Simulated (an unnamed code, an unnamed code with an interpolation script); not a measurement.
# Ba2NaReO6 (Fm-3m): what limits a Wannier interpolation of GW, part 2 of 2

Wanted: errors and cost of interpolated bands of Ba2NaReO6 (Fm-3m) under coarser or faulty settings.

unnamed code; maximally localised Wannier functions, LDA, plane waves, PAW; PAW set soft_1. Known limits of the many-body steps: not at the basis limit; no spin polarisation; no spin-orbit coupling; coarse k mesh.

So far. Step 4 (Wannier model on 8×8×8): Near the gap the model misses directly solved bands by 0.1 meV r.m.s. and by 0 meV at most in the window tested. This tests the starting bands, not the corrections carried with them.

### Step 5. Wannier model on 4×4×4

Input file input.yaml:

```yaml
crystal:
  lattice:
    - [0.0, 4.139, 4.139]
    - [4.139, 0.0, 4.139]
    - [4.139, 4.139, 0.0]
  atoms:
    - { symbol: Na, position: [0.5, 0.5, 0.5] }
    - { symbol: Ba, position: [0.25, 0.25, 0.25] }
    - { symbol: Ba, position: [0.75, 0.75, 0.75] }
    - { symbol: Re, position: [0.0, 0.0, 0.0] }
    - { symbol: O, position: [0.776, 0.224, 0.224] }
    - { symbol: O, position: [0.224, 0.776, 0.224] }
    - { symbol: O, position: [0.224, 0.776, 0.776] }
    - { symbol: O, position: [0.776, 0.224, 0.776] }
    - { symbol: O, position: [0.224, 0.224, 0.776] }
    - { symbol: O, position: [0.776, 0.776, 0.224] }
kpoints:
  mp_grid: { grid: [4, 4, 4] }
hamiltonian:
  xc: lda
  pseudopotentials: { kind: paw, paw: { folder: soft_1 }, xc_functional: pbe }
scf:
  occupations: { method: fixed }
  n_extra_bands: 75
output:
  wannier:
    kmesh: [4, 4, 4]
    projections: [{ species: O, l: p, shell: 2 }, { species: Re, l: d, shell: 5 }]
    minimise: true
    write_hr: true
    seedname: w
    conv_tol: 1.0e-06
    max_iter: 20000
    stability_check: false
    disentanglement:
      window: [3.06, 18.09]
      frozen_window: [3.06, 13.1]
      conv_tol: 1.0e-08
```

Launch:

```console
$ dft run input.yaml --threads 8 --pin off --max-ram 18432MiB --backend cpu --events-out ev --progress --plain --runs-dir out
```

Numbers of over 12 decimals in the logs are rounded to 6 here.

Output:

```text
[...]
Crystal: 10 atoms, lattice volume = 141.813 Å³
Basis set: ecut = 420 eV, 2733 PW (Γ)
Bands: 115, of which v1, the nominal top of the filled ones, is band 40 counted from 1 (39 counted from 0)
Symmetry: 48 space group operations
[...]
k-points: 8 of 64
[...]
SCF iter   1: F=—  HF=-26979.631606 eV  |F-HF|=—  |Δ(HF+E_count)|=         —  Δρ=7.74e-2  dr2=1.77e1  ethr=3.10e-3  ⟨swp⟩=4.6  Hψ=3229  notcnv=0  defer=563
[...]
SCF iter   9: F=-26975.150111 eV  HF=-26975.150111 eV  |F-HF|=4.38e-9  |Δ(HF+E_count)|=   5.01e-9  Δρ=2.15e-6  dr2=4.64e-9  ethr=8.53e-11  ⟨swp⟩=1.0  Hψ=1537  notcnv=0
SCF 1 converged in 9 iterations: F = -26975.150111 eV  dr2 = 4.64e-9
[...]
SCF converged after 9 iterations
Free energy (F): -26975.150111 eV
[...]
Internal energy: -26975.150111 eV  (E = F + TS)
E sigma→0 (E₀):  -26975.150111 eV
Fermi energy:    8.397039 eV
[...]
--- Band table (eV; the first three rows and the last of 8) ---
  k-point 0: bands = [... 36 lower, 7.9594, 8.3970, 8.3970, 8.3970, 11.1619, 11.1619, 11.1619, 13.1083, ... 71 higher]
  k-point 1: bands = [... 36 lower, 7.8528, 8.2335, 8.2335, 8.2796, 11.1057, 11.2279, 11.2279, 13.8049, ... 71 higher]
  k-point 2: bands = [... 36 lower, 7.8467, 7.9795, 7.9795, 8.1332, 11.0813, 11.2599, 11.2599, 15.1072, ... 71 higher]
  k-point 7: bands = [... 36 lower, 7.6270, 7.6445, 8.0818, 8.0818, 11.0541, 11.0541, 11.6155, 15.2170, ... 71 higher]
[...]
```

Run time: 5.2 s. Hardware: 8 threads of AMD EPYC 7B13 (Zen 3), shared host; peak memory 1.1 GiB.

Numbers from this step:

- gauge-invariant spread: 28.20 Å²
- diagonal spread: 0.001093 Å²
- off-diagonal spread: 0.7722 Å²
- total spread: 28.97 Å²
- least projectability: 0.4101
- localisation steps: 20
- disentanglement steps: 64
- r.m.s. interpolation error: 6.10e-4 eV
- r.m.s. error near the gap: 7.17e-4 eV

Near the gap the model misses directly solved bands by 0.7 meV r.m.s. and by 4 meV at most in the window tested. This tests the starting bands, not the corrections carried with them.

Frozen up to 4.70 eV; above it the model need not follow the bands. The electronic bands at the labelled points (eV, zero at the valence-band top; v1 is the highest filled band, c1 the lowest empty one):

```csv
point,v4,v3,v2,v1,c1,c2,c3,c4
Γ,-0.44,0.00,0.00,0.00,2.76,2.76,2.76,9.17
halfway,-0.64,-0.27,-0.27,-0.02,2.41,3.01,3.01,8.41
X,-0.72,-0.67,-0.67,-0.05,2.10,3.23,3.23,7.44
halfway,-0.69,-0.69,-0.66,-0.08,2.18,3.17,3.19,7.53
U,-0.64,-0.59,-0.59,-0.17,2.38,3.03,3.11,7.79
jump to K,-0.64,-0.59,-0.59,-0.17,2.38,3.03,3.11,7.79
halfway,-0.59,-0.24,-0.22,-0.17,2.70,2.85,2.86,8.82
Γ,-0.44,0.00,0.00,0.00,2.76,2.76,2.76,9.17
halfway,-0.54,-0.16,-0.16,-0.12,2.71,2.83,2.83,8.97
L,-0.55,-0.42,-0.42,-0.26,2.68,2.86,2.86,8.77
halfway,-0.63,-0.53,-0.36,-0.30,2.69,2.75,3.03,8.27
W,-0.77,-0.75,-0.32,-0.32,2.66,2.66,3.22,7.84
halfway,-0.74,-0.72,-0.58,-0.12,2.27,3.05,3.22,7.61
X,-0.72,-0.67,-0.67,-0.05,2.10,3.23,3.23,7.44
```

The same for Kohn-Sham, solved directly:

```csv
point,v4,v3,v2,v1,c1,c2,c3,c4
Γ,-0.44,0.00,0.00,0.00,2.76,2.76,2.76,4.71
X,-0.72,-0.67,-0.67,-0.05,2.10,3.23,3.23,6.21
U,-0.64,-0.59,-0.59,-0.17,2.38,3.03,3.11,6.58
K,-0.64,-0.59,-0.59,-0.17,2.38,3.03,3.11,6.58
Γ,-0.44,0.00,0.00,0.00,2.76,2.76,2.76,4.71
L,-0.55,-0.42,-0.42,-0.26,2.68,2.86,2.86,6.71
W,-0.77,-0.75,-0.32,-0.32,2.66,2.66,3.22,6.82
X,-0.72,-0.67,-0.67,-0.05,2.10,3.23,3.23,6.21
```

### Step 6. A faulty Wannier input

input.yaml: that of step 5 with these lines changed.

```diff
@@ -35,4 +35,4 @@
     disentanglement:
-      window: [3.06, 18.09]
-      frozen_window: [3.06, 13.1]
+      window: [3.06, 10.5]
+      frozen_window: [3.06, 10.3]
       conv_tol: 1.0e-08
```

Output:

```text
scf.n_extra_bands = 75 over 40 filled bands (N_el = 80.0): the run solves 115 bands
Engine: dft, x86_64-unknown-linux-gnu
Pseudopotentials: kind: paw
Pseudopotential: Na, paw, valence charge 9, recommended cutoff 420 eV (normal), soft_1/Na.paw
Pseudopotential: Ba, paw, valence charge 10, recommended cutoff 420 eV (normal), soft_1/Ba.paw
Pseudopotential: Re, paw, valence charge 15, recommended cutoff 420 eV (normal), soft_1/Re.paw
Pseudopotential: O, paw, valence charge 6, recommended cutoff 420 eV (normal), soft_1/O.paw
Functional definition: SPW92
  exchange = slater_x
  correlation = pw_c
Crystal: 10 atoms, lattice volume = 141.813 Å³
Basis set: ecut = 420 eV, 2733 PW (Γ)
Bands: 115, of which v1, the nominal top of the filled ones, is band 40 counted from 1 (39 counted from 0)
Symmetry: 48 space group operations
Space group: Fm-3m (ITA 225), of the structure as read, at distance tolerance 5.2e-5 Å
k-points: 8 of 64
Non-local potential: Na, projectors of the file, l = 0: 3, l = 1: 2, l = 2: 1
Non-local potential: Ba, projectors of the file, l = 0: 3, l = 1: 2, l = 2: 2, l = 3: 2
Non-local potential: Re, projectors of the file, l = 0: 3, l = 1: 2, l = 2: 2, l = 3: 1
Non-local potential: O, projectors of the file, l = 0: 2, l = 1: 2, l = 2: 1
PAW form: soft (Blöchl's): semilocal exchange-correlation on the pseudo side does not see the compensation charge
PAW frozen core: Na, regenerated for the run's functional, and the local potential with it (the file was generated under x = pbe(κ = 0.804, μ = 0.219515), c = pbe(β = 0.066725))
[...]
NSCF: frozen V_eff on 11 k-points
the Wannier pass solved 11 of the 64 points of its mesh, and has the states at the others by symmetry: states obtained by the crystal's operations at points that were solved too leave a residual of 5.12e-13 eV (read by the count's bands and the next), within 6.67e-6 eV
SCF converged after 9 iterations
Free energy (F): -26975.150111 eV
Harris-Foulkes:  -26975.150111 eV  (|F-HF|=4.38e-9)
Internal energy: -26975.150111 eV  (E = F + TS)
E sigma→0 (E₀):  -26975.150111 eV
Fermi energy:    8.397039 eV
--- Per-component energies (eV) ---
  E_band       = -469.093510
  E_kinetic    = 1961.895226
  E_local      = -5743.366484  (includes V_loc(G=0)·N_el)
  E_nonlocal   = 877.941627
  E_hartree    = 2090.665751
  E_xc         = -1208.352633
  E_vxc        = -1140.874018  (∫ρ·V_xc dr)
  E_paw        = -19682.504882  (= ΣΔE_a)
  E_vpaw       = -606.025952  (= ΣTr[D̂ρ^β])
  E_aug_tail   = 0.004918  (compensation charges beyond the density's cutoff)
  E_ewald      = -5273.040263
  E_core_change = 1.606629  (= ΣΔE_core)
  E_smearing   = -0.000000  (= −TS)
  E_closure    = 0.000000  (closes the sum)
  Σ components = -26975.150111   (vs F -26975.150111, Δ=0.00e0)
--- Band table (eV; the first three rows and the last of 8) ---
  k-point 0: bands = [... 36 lower, 7.9594, 8.3970, 8.3970, 8.3970, 11.1619, 11.1619, 11.1619, 13.1083, ... 71 higher]
  k-point 1: bands = [... 36 lower, 7.8528, 8.2335, 8.2335, 8.2796, 11.1057, 11.2279, 11.2279, 13.8049, ... 71 higher]
  k-point 2: bands = [... 36 lower, 7.8467, 7.9795, 7.9795, 8.1332, 11.0813, 11.2599, 11.2599, 15.1072, ... 71 higher]
  k-point 7: bands = [... 36 lower, 7.6270, 7.6445, 8.0818, 8.0818, 11.0541, 11.0541, 11.6155, 15.2170, ... 71 higher]
Error: output.wannier: at mesh point 0 (counted from 0) output.wannier.disentanglement.window holds 18 states for 23 functions, beside 0 of inner shells that are left out. Raise the window's top, and output.wannier.disentanglement.top_band where it is typed. No Wannier file is written
```

It took 4 s on 8 threads; peak memory 1.1 GiB.

The self-consistent loop converged; the step after it was not made. The program's words: output.wannier: at mesh point 0 (counted from 0) output.wannier.disentanglement.window holds 18 states for 23 functions, beside 0 of inner shells that are left out. Raise the window's top, and output.wannier.disentanglement.top_band where it is typed. No Wannier file is written

The fault put into this input: an outer window with too few states.

### Step 7. G0W0: 4×4×4 mesh, 591 empty bands, screening to 150 eV, PAW set soft_1 files

Now the one-shot GW correction: screening in the RPA, then the self-energy of the levels asked for.

This step: G0W0 on LDA, plane waves, PAW; PAW set soft_1.

input.yaml, the sections that differ from step 6:

```yaml
scf:
  occupations: { method: fixed }
gw:
  n_empty_bands: 591
  ecut_chi: 150.0
  qp_bands: [v18, c5]
  screening: { model: contour_deformation }
# crystal, kpoints, hamiltonian: as in step 6
# output: removed
```

Output:

```text
[...]
Crystal: 10 atoms, lattice volume = 141.813 Å³
Basis set: ecut = 420 eV, 2733 PW (Γ)
Bands: 50, of which v1, the nominal top of the filled ones, is band 40 counted from 1 (39 counted from 0)
Symmetry: 48 space group operations
[...]
k-points: 8 of 64
[...]
7    26      3.7288   -24.0503     4.2518   -19.1410 -22.8755    28.4332     3.0712  root ?
[...]
7    42     11.0541   -16.6574    -3.8369   -21.6699  0.7696    12.2509    12.2298  root
     7    43     11.6156   -18.0129    -4.0288   -23.2858  0.7528    12.8925    12.8598  root
     7    44     15.2170   -11.7783    -4.5322   -17.5267  0.8016    16.4614    16.4332  root
     7    45     15.3250    -9.3145    -4.6505   -15.1824  0.8272    16.6228    16.5423  root
[key lines of the parts left out:]
SCF converged after 10 iterations
Free energy (F): -26975.150111 eV
Fermi energy:    8.397060 eV
```

The job ended after 6 min (8 threads; peak memory 4.8 GiB; 44 min of CPU time).

The G0W0 gap on the mesh is 3.671 eV.

### Step 8. G0W0: 2×2×2 mesh, 591 empty bands, screening to 150 eV, PAW set soft_1 files

input.yaml: that of step 7 with these lines changed.

```diff
@@ -17,3 +17,3 @@
 kpoints:
-  mp_grid: { grid: [4, 4, 4] }
+  mp_grid: { grid: [2, 2, 2] }
 hamiltonian:
```

Output:

```text
[...]
Crystal: 10 atoms, lattice volume = 141.813 Å³
Basis set: ecut = 420 eV, 2733 PW (Γ)
Bands: 50, of which v1, the nominal top of the filled ones, is band 40 counted from 1 (39 counted from 0)
Symmetry: 48 space group operations
[...]
k-points: 3 of 8
[...]
2    26      3.7380   -24.0307     4.3249   -19.0778  0.8813     2.9773     3.1099  root ?
[...]
2    42     11.6486   -18.0296    -4.0514   -23.3186  0.7529    12.9175    12.8862  root
     2    43     11.6486   -18.0296    -4.0514   -23.3186  0.7529    12.9175    12.8862  root
     2    44     14.6150   -10.4460    -4.6132   -16.1898  0.8037    15.7708    15.7456  root
     2    45     14.7437    -8.8918    -4.4191   -14.3793  0.7867    15.8256    15.8121  root
[key lines of the parts left out:]
SCF converged after 10 iterations
Free energy (F): -26974.994184 eV
Fermi energy:    8.432775 eV
```

It took 31 s on 8 threads; peak memory 2.1 GiB.

The G0W0 gap on the mesh is 3.631 eV.

### Step 9. G0W0: 4×4×4 mesh, 274 empty bands, screening to 90 eV, PAW set soft_1 files

input.yaml: that of step 8 with these lines changed.

```diff
@@ -17,3 +17,3 @@
 kpoints:
-  mp_grid: { grid: [2, 2, 2] }
+  mp_grid: { grid: [4, 4, 4] }
 hamiltonian:
@@ -24,4 +24,4 @@
 gw:
-  n_empty_bands: 591
-  ecut_chi: 150.0
+  n_empty_bands: 274
+  ecut_chi: 90
   qp_bands: [v18, c5]
```

Output:

```text
[...]
Crystal: 10 atoms, lattice volume = 141.813 Å³
Basis set: ecut = 420 eV, 2733 PW (Γ)
Bands: 50, of which v1, the nominal top of the filled ones, is band 40 counted from 1 (39 counted from 0)
Symmetry: 48 space group operations
[...]
k-points: 8 of 64
[...]
7    26      3.7288   -24.0503     4.3492   -19.1410 28.3849   -19.7247     3.1686  root ?
[...]
7    42     11.0541   -16.6574    -3.5760   -21.6699  0.7745    12.5255    12.4907  root
     7    43     11.6156   -18.0129    -3.7485   -23.2858  0.7585    13.1955    13.1401  root
     7    44     15.2170   -11.7783    -4.3625   -17.5267  0.8034    16.6375    16.6029  root
     7    45     15.3250    -9.3145    -4.4678   -15.1824  0.8062    16.7833    16.7250  root
[key lines of the parts left out:]
SCF converged after 10 iterations
Free energy (F): -26975.150111 eV
Fermi energy:    8.397060 eV
```

Elapsed: 77 s, on 8 threads; peak memory 1.9 GiB; 8.9 min of CPU time.

The G0W0 gap on the mesh is 3.672 eV.

### Step 10. G0W0: 4×4×4 mesh, 591 empty bands, screening to 150 eV, plasmon pole, PAW set soft_1 files

input.yaml: that of step 9 with these lines changed.

```diff
@@ -24,5 +24,5 @@
 gw:
-  n_empty_bands: 274
-  ecut_chi: 90
+  n_empty_bands: 591
+  ecut_chi: 150.0
   qp_bands: [v18, c5]
-  screening: { model: contour_deformation }
+  screening: { model: godby_needs }
```

Output:

```text
[...]
Crystal: 10 atoms, lattice volume = 141.813 Å³
Basis set: ecut = 420 eV, 2733 PW (Γ)
Bands: 50, of which v1, the nominal top of the filled ones, is band 40 counted from 1 (39 counted from 0)
Symmetry: 48 space group operations
[...]
k-points: 8 of 64
[...]
0    30      6.2258   -25.2717     4.7739   -19.9067  0.7729     5.6274     5.6347  root
[...]
7    42     11.0541   -16.6574    -3.6779   -21.6699  0.7978    12.3942    12.3888  root
     7    43     11.6156   -18.0129    -3.8068   -23.2858  0.7926    13.0915    13.0817  root
     7    44     15.2170   -11.7783    -4.4525   -17.5267  0.8279    16.5228    16.5129  root
     7    45     15.3250    -9.3145    -4.5445   -15.1824  0.8129    16.6409    16.6484  root
[key lines of the parts left out:]
SCF converged after 10 iterations
Free energy (F): -26975.150111 eV
Fermi energy:    8.397060 eV
```

Run time: 8.3 min. Hardware: 8 threads; peak memory 4.7 GiB.

The G0W0 gap on the mesh is 3.695 eV.

### Step 11. Interpolated results

Times are wall times on 8 threads of AMD EPYC 7B13 (Zen 3), shared host, good to a factor of about two.

```csv
GW mesh,empty bands,cutoff (eV),frequency,gap on mesh (eV),gap over zone (eV),direct gap (eV),valence width (eV),GW time
4×4×4,591,150,contour deformation,3.671,3.671,3.727,5.329,6 min
2×2×2,591,150,contour deformation,3.631,3.651,3.705,5.387,31 s
4×4×4,274,90,contour deformation,3.672,3.672,3.731,5.440,77 s
4×4×4,591,150,plasmon pole,3.695,3.695,3.757,5.473,8.3 min
```

### Step 12. Summary of results

```json
{
 "4×4×4 mesh, 591 empty bands, screening to 150 eV, PAW set soft_1 files": "3.67 eV",
 "2×2×2 mesh, 591 empty bands, screening to 150 eV, PAW set soft_1 files": "3.65 eV",
 "4×4×4 mesh, 274 empty bands, screening to 90 eV, PAW set soft_1 files": "3.67 eV",
 "4×4×4 mesh, 591 empty bands, screening to 150 eV, plasmon pole, PAW set soft_1 files": "3.69 eV"
}
```

What this shows: The largest change, +0.02 eV in the gap over the zone, comes with 4×4×4 mesh, 591 empty bands, screening to 150 eV, plasmon pole, PAW set soft_1 files. The first run is a reference, not a converged one, and where a row moves several settings no single cause can be named. Rows on another GW mesh add that mesh's corrections to the bands of the one model. With 2×2×2 mesh, 591 empty bands, screening to 150 eV, PAW set soft_1 files the gap over the zone moves by −0.02 eV and that on the mesh by −0.04 eV. With 4×4×4 mesh, 274 empty bands, screening to 90 eV, PAW set soft_1 files the gap over the zone moves by +0.001 eV and that on the mesh by +0.001 eV. With 4×4×4 mesh, 591 empty bands, screening to 150 eV, plasmon pole, PAW set soft_1 files the gap over the zone moves by +0.02 eV and that on the mesh by +0.02 eV. Gaps over the zone and on the mesh differ where an edge lies off the mesh, or where a GW run starts from another density: the starting gap over the zone is 2.098 eV, on the GW meshes it is 2.098 eV and 2.078 eV. The runs have no spin polarisation. For a closed low-spin shell that is the natural state; where a d or f shell is open it is a constraint, and the gap is then not the crystal's own. The many-body steps are scalar-relativistic: spin-orbit coupling is not in them.

[Paths, hosts, dates, memory and timing lines, banners, echoed tables and standing remarks are left out of the program output.]

[Logs are printed without paths, hosts, clocks, repeated set-up lines and the standing remarks that a program may print on its own settings, such as how far it seeks lower states.]

[Runs of the session that timed out or met a known fault of the program may be left out.]

[Hosts, paths, dates, database ids (printed as entryN), source tags and the programs' standing remarks are cut or masked in the printed files.]
